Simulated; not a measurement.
# Bilayer T-TaSe2: surface electronic structure, part 3 of 3

How far below the vacuum do the levels of bilayer T-TaSe2 lie, and where along the normal do they sit? The plain 1×1 cell leaves out the charge-density wave that the real sheet forms.

DFT, PBEsol, plane-wave PAW, default files, scalar-relativistic (the session's first sound run).

So far, work function, upper face (eV): step 3 (relaxation, PBEsol) 4.71; step 4 (bands by layer, PBEsol) 4.77; step 5 (with spin–orbit coupling, PBEsol spin-orbit) 4.75.

### Step 6. Maps in the surface zone

This step: DFT, PBEsol, plane-wave PAW, default files, scalar-relativistic.

Analysers record intensity over the zone at fixed energy, so the same weights are taken on a square grid of wave vectors.

Input file input.yaml:

```yaml
crystal:
  lattice:
    - [3.4370000001, 0.0, 0.0]
    - [-1.7185000001, 2.9765293129, 0.0]
    - [0.0, 0.0, 24.605]
  atoms:
    - { symbol: Se, position: [0.0, 0.0, 0.6907966309] }
    - { symbol: Ta, position: [0.3333333333, 0.6666666667, 0.623430023] }
    - { symbol: Se, position: [0.6666666667, 0.3333333333, 0.5564062741] }
    - { symbol: Se, position: [0.3333333333, 0.6666666667, 0.4435937259] }
    - { symbol: Ta, position: [0.6666666667, 0.3333333333, 0.376569977] }
    - { symbol: Se, position: [0.0, 0.0, 0.3092033691] }
kpoints:
  mp_grid: { grid: [12, 12, 1] }
scf:
  occupations: { method: fermi_dirac, width: 0.02 }
  n_extra_bands: 9
hamiltonian:
  xc: pbesol
  pseudopotentials: { kind: paw }
output:
  forces: true
  write_potential: true
  volumetric_format: []
  eigenstates:
    kpoints:
      - [0.2839567, -0.2620901, 0.0]
      - [0.3436269, -0.2919252, 0.0]
      - [0.4032972, -0.3217603, 0.0]
      - [0.4629675, -0.3515955, 0.0]
      - [-0.4773622, -0.3814306, 0.0]
      - [-0.4176919, -0.4112657, 0.0]
      # [... 162 more points ...]
      - [-0.0596703, 0.0298351, 0.0]
      - [0.0, 0.0, 0.0]
    e_range: [-3.0, 1.5]
    unfold:
      supercell_matrix: [[1, 0, 0], [0, 1, 0], [0, 0, 1]]
      layers:
        axis: 3
        edges: [0.146635, 0.410082, 0.410182, 0.589818, 0.589918, 0.853364]
```

The run is started by

```
> dft run input.yaml --threads 2 --pin off --max-ram 6144MiB --backend cpu --events-out ev --progress --plain --runs-dir out
```

The job ended after 45 s (2 threads of Arm Neoverse V2, shared host; peak memory 1.2 GiB).

Numbers from this step:

```
free energy               : -41314.5879 eV
energy at zero smearing   : -41314.5857 eV
smearing term TS          : 0.004350 eV
Fermi energy              : 3.818 eV
work function, upper face : 4.767 eV
work function, lower face : 4.767 eV
```

A(k, E = -0.30 eV), top over kx and ky. Zero: Fermi level; centre [0, 0, 0]; axes [1, 0, 0], [0, 1, 0].

Ten even steps from '0' (0.01 eV⁻¹) to '9' (2.50 eV⁻¹):
```
1255200000310130000025521
6200000000500050000000026
0000000000200020000000000
0000000000300030000000000
3420000000600060000000243
0014410000210120000144100
2000123000150510003210002
6300005500031300055000036
0550000260034300620000550
0022500062001002600052200
0000164566001006654610000
0000000111128211110000000
0000000000092900000000000
0000000111128211110000000
0000164566001006654610000
0022500062001002600052200
0550000260034300620000550
6300005500031300055000036
2000123000150510003210002
0014410000210120000144100
3420000000600060000000243
0000000000300030000000000
0000000000200020000000000
6200000000500050000000026
1255200000310130000025521
```
Columns: kx (Å⁻¹) from -1.31 to 1.31; rows upwards: ky (Å⁻¹) from -1.31 to 1.31.

A(k, E = -0.80 eV), top over kx and ky. Zero: Fermi level; centre [0, 0, 0]; axes [1, 0, 0], [0, 1, 0].

Values in eV⁻¹, 12 rows by 16 columns, each cell a mean:
```
0.44 0.15 0.04 0.02 0.01 0.02 0.05 1.03 1.03 0.05 0.02 0.01 0.02 0.04 0.15 0.44
0.06 0.04 0.02 0.01 0.01 0.01 0.06 0.85 0.85 0.06 0.01 0.01 0.01 0.02 0.04 0.06
0.87 0.50 0.18 0.07 0.02 0.02 0.04 0.95 0.95 0.04 0.02 0.02 0.07 0.18 0.50 0.87
0.36 0.69 0.81 0.56 0.19 0.05 0.05 0.33 0.33 0.05 0.05 0.19 0.56 0.81 0.69 0.36
0.03 0.10 0.52 0.83 0.63 0.22 0.12 0.38 0.38 0.12 0.22 0.63 0.83 0.52 0.10 0.03
0.01 0.01 0.02 0.04 0.10 0.14 0.96 1.07 1.07 0.96 0.14 0.10 0.04 0.02 0.01 0.01
0.01 0.01 0.02 0.04 0.10 0.14 0.96 1.07 1.07 0.96 0.14 0.10 0.04 0.02 0.01 0.01
0.03 0.10 0.52 0.83 0.63 0.22 0.12 0.38 0.38 0.12 0.22 0.63 0.83 0.52 0.10 0.03
0.36 0.69 0.81 0.56 0.19 0.05 0.05 0.33 0.33 0.05 0.05 0.19 0.56 0.81 0.69 0.36
0.87 0.50 0.18 0.07 0.02 0.02 0.04 0.95 0.95 0.04 0.02 0.02 0.07 0.18 0.50 0.87
0.06 0.04 0.02 0.01 0.01 0.01 0.06 0.85 0.85 0.06 0.01 0.01 0.01 0.02 0.04 0.06
0.44 0.15 0.04 0.02 0.01 0.02 0.05 1.03 1.03 0.05 0.02 0.01 0.02 0.04 0.15 0.44
```
Columns: kx (Å⁻¹) from -1.31 to 1.31; rows upwards: ky (Å⁻¹) from -1.31 to 1.31.

Levels are drawn here with a half width of 0.08 eV, so heights of A(k,E) don't compare between steps with other widths.

In the map at -0.30 eV the intensity peaks 0.11 Å⁻¹ from the map's centre (the map runs past the first zone), and 21 % of the points pass 30 % of that peak; the grid step of 0.11 Å⁻¹ is coarse against sharp contours.

### Step 7. Other settings: basis.ecutrho_ratio = 8

This step: DFT, PBEsol, plane-wave PAW, default files, scalar-relativistic; changed: basis.ecutrho_ratio = 8.

Some settings are changed to see whether the read-outs move.

input.yaml, the sections that differ from step 6:

```yaml
output:
  forces: true
  write_potential: true
  volumetric_format: []
  dos:
    projected: true
    de: 0.05
    e_range: [-30, 12]
    method: { smearing: { sigma: 0.12, scheme: gaussian } }
basis:
  ecutrho_ratio: 8
# crystal, kpoints, scf, hamiltonian: as in step 6
```

Run time: 7.6 s. Hardware: 2 threads; peak memory 0.78 GiB.

Numbers from this step:

| Property | Result |
| --- | --- |
| free energy | -41314.5878 eV |

The work function move by 0.00 eV at most against the base run, so this change doesn't matter for them.

### Step 8. What came out

```json
{
  "work function": "4.77 eV"
}
```

In words: The Fermi level of bilayer T-TaSe2 lies 4.77 eV below the vacuum. At 21.2 eV the valence spectrum has its highest listed peaks within 10.8 eV at 2.4 eV (Se 4p), 3.0 eV (Ta 5d), 3.7 eV (Ta 5d), 4.3 eV (Ta 5d) and 5.2 eV (Se 4p). At 1486.7 eV the valence spectrum has its highest listed peaks within 13 eV at 2.4 eV (Se 4p), 3.0 eV (mixed, Se 4p leading), 3.7 eV (Se 4p), 4.3 eV (Se 4p) and 5.2 eV (Se 4p), and the deeper Se 4s line at 13.2 eV is higher still. The shell named is the one with most of the intensity, cross sections included, not always the one with most states there. In the main run, from 1486.7 eV towards hard X-rays the Se 4s share grows by 21 points, as its cross section falls more slowly with photon energy than those of the shells it gains on. With spin-orbit coupling on, the work function stays within 0.02 eV. This material forms a charge-density wave below an ordering temperature, which the 1×1 cell can't hold. The in-plane lattice is the parent's, not this functional's own. Small or evenly spaced maxima in the DOS and spectra can be ripples of the k-mesh.

[Logs are printed without paths, hosts, clocks, repeated set-up lines and the standing remarks that a program may print on its own settings, such as how far it seeks lower states.]

[Hosts, paths, dates, database ids (printed as entryN), source tags and the programs' standing remarks are cut or masked in the printed files.]

[Maps of the electrostatic potential energy from the program leave out the sawtooth potential of an applied field or a dipole correction, so their vacuum need not be flat; work functions include it.]
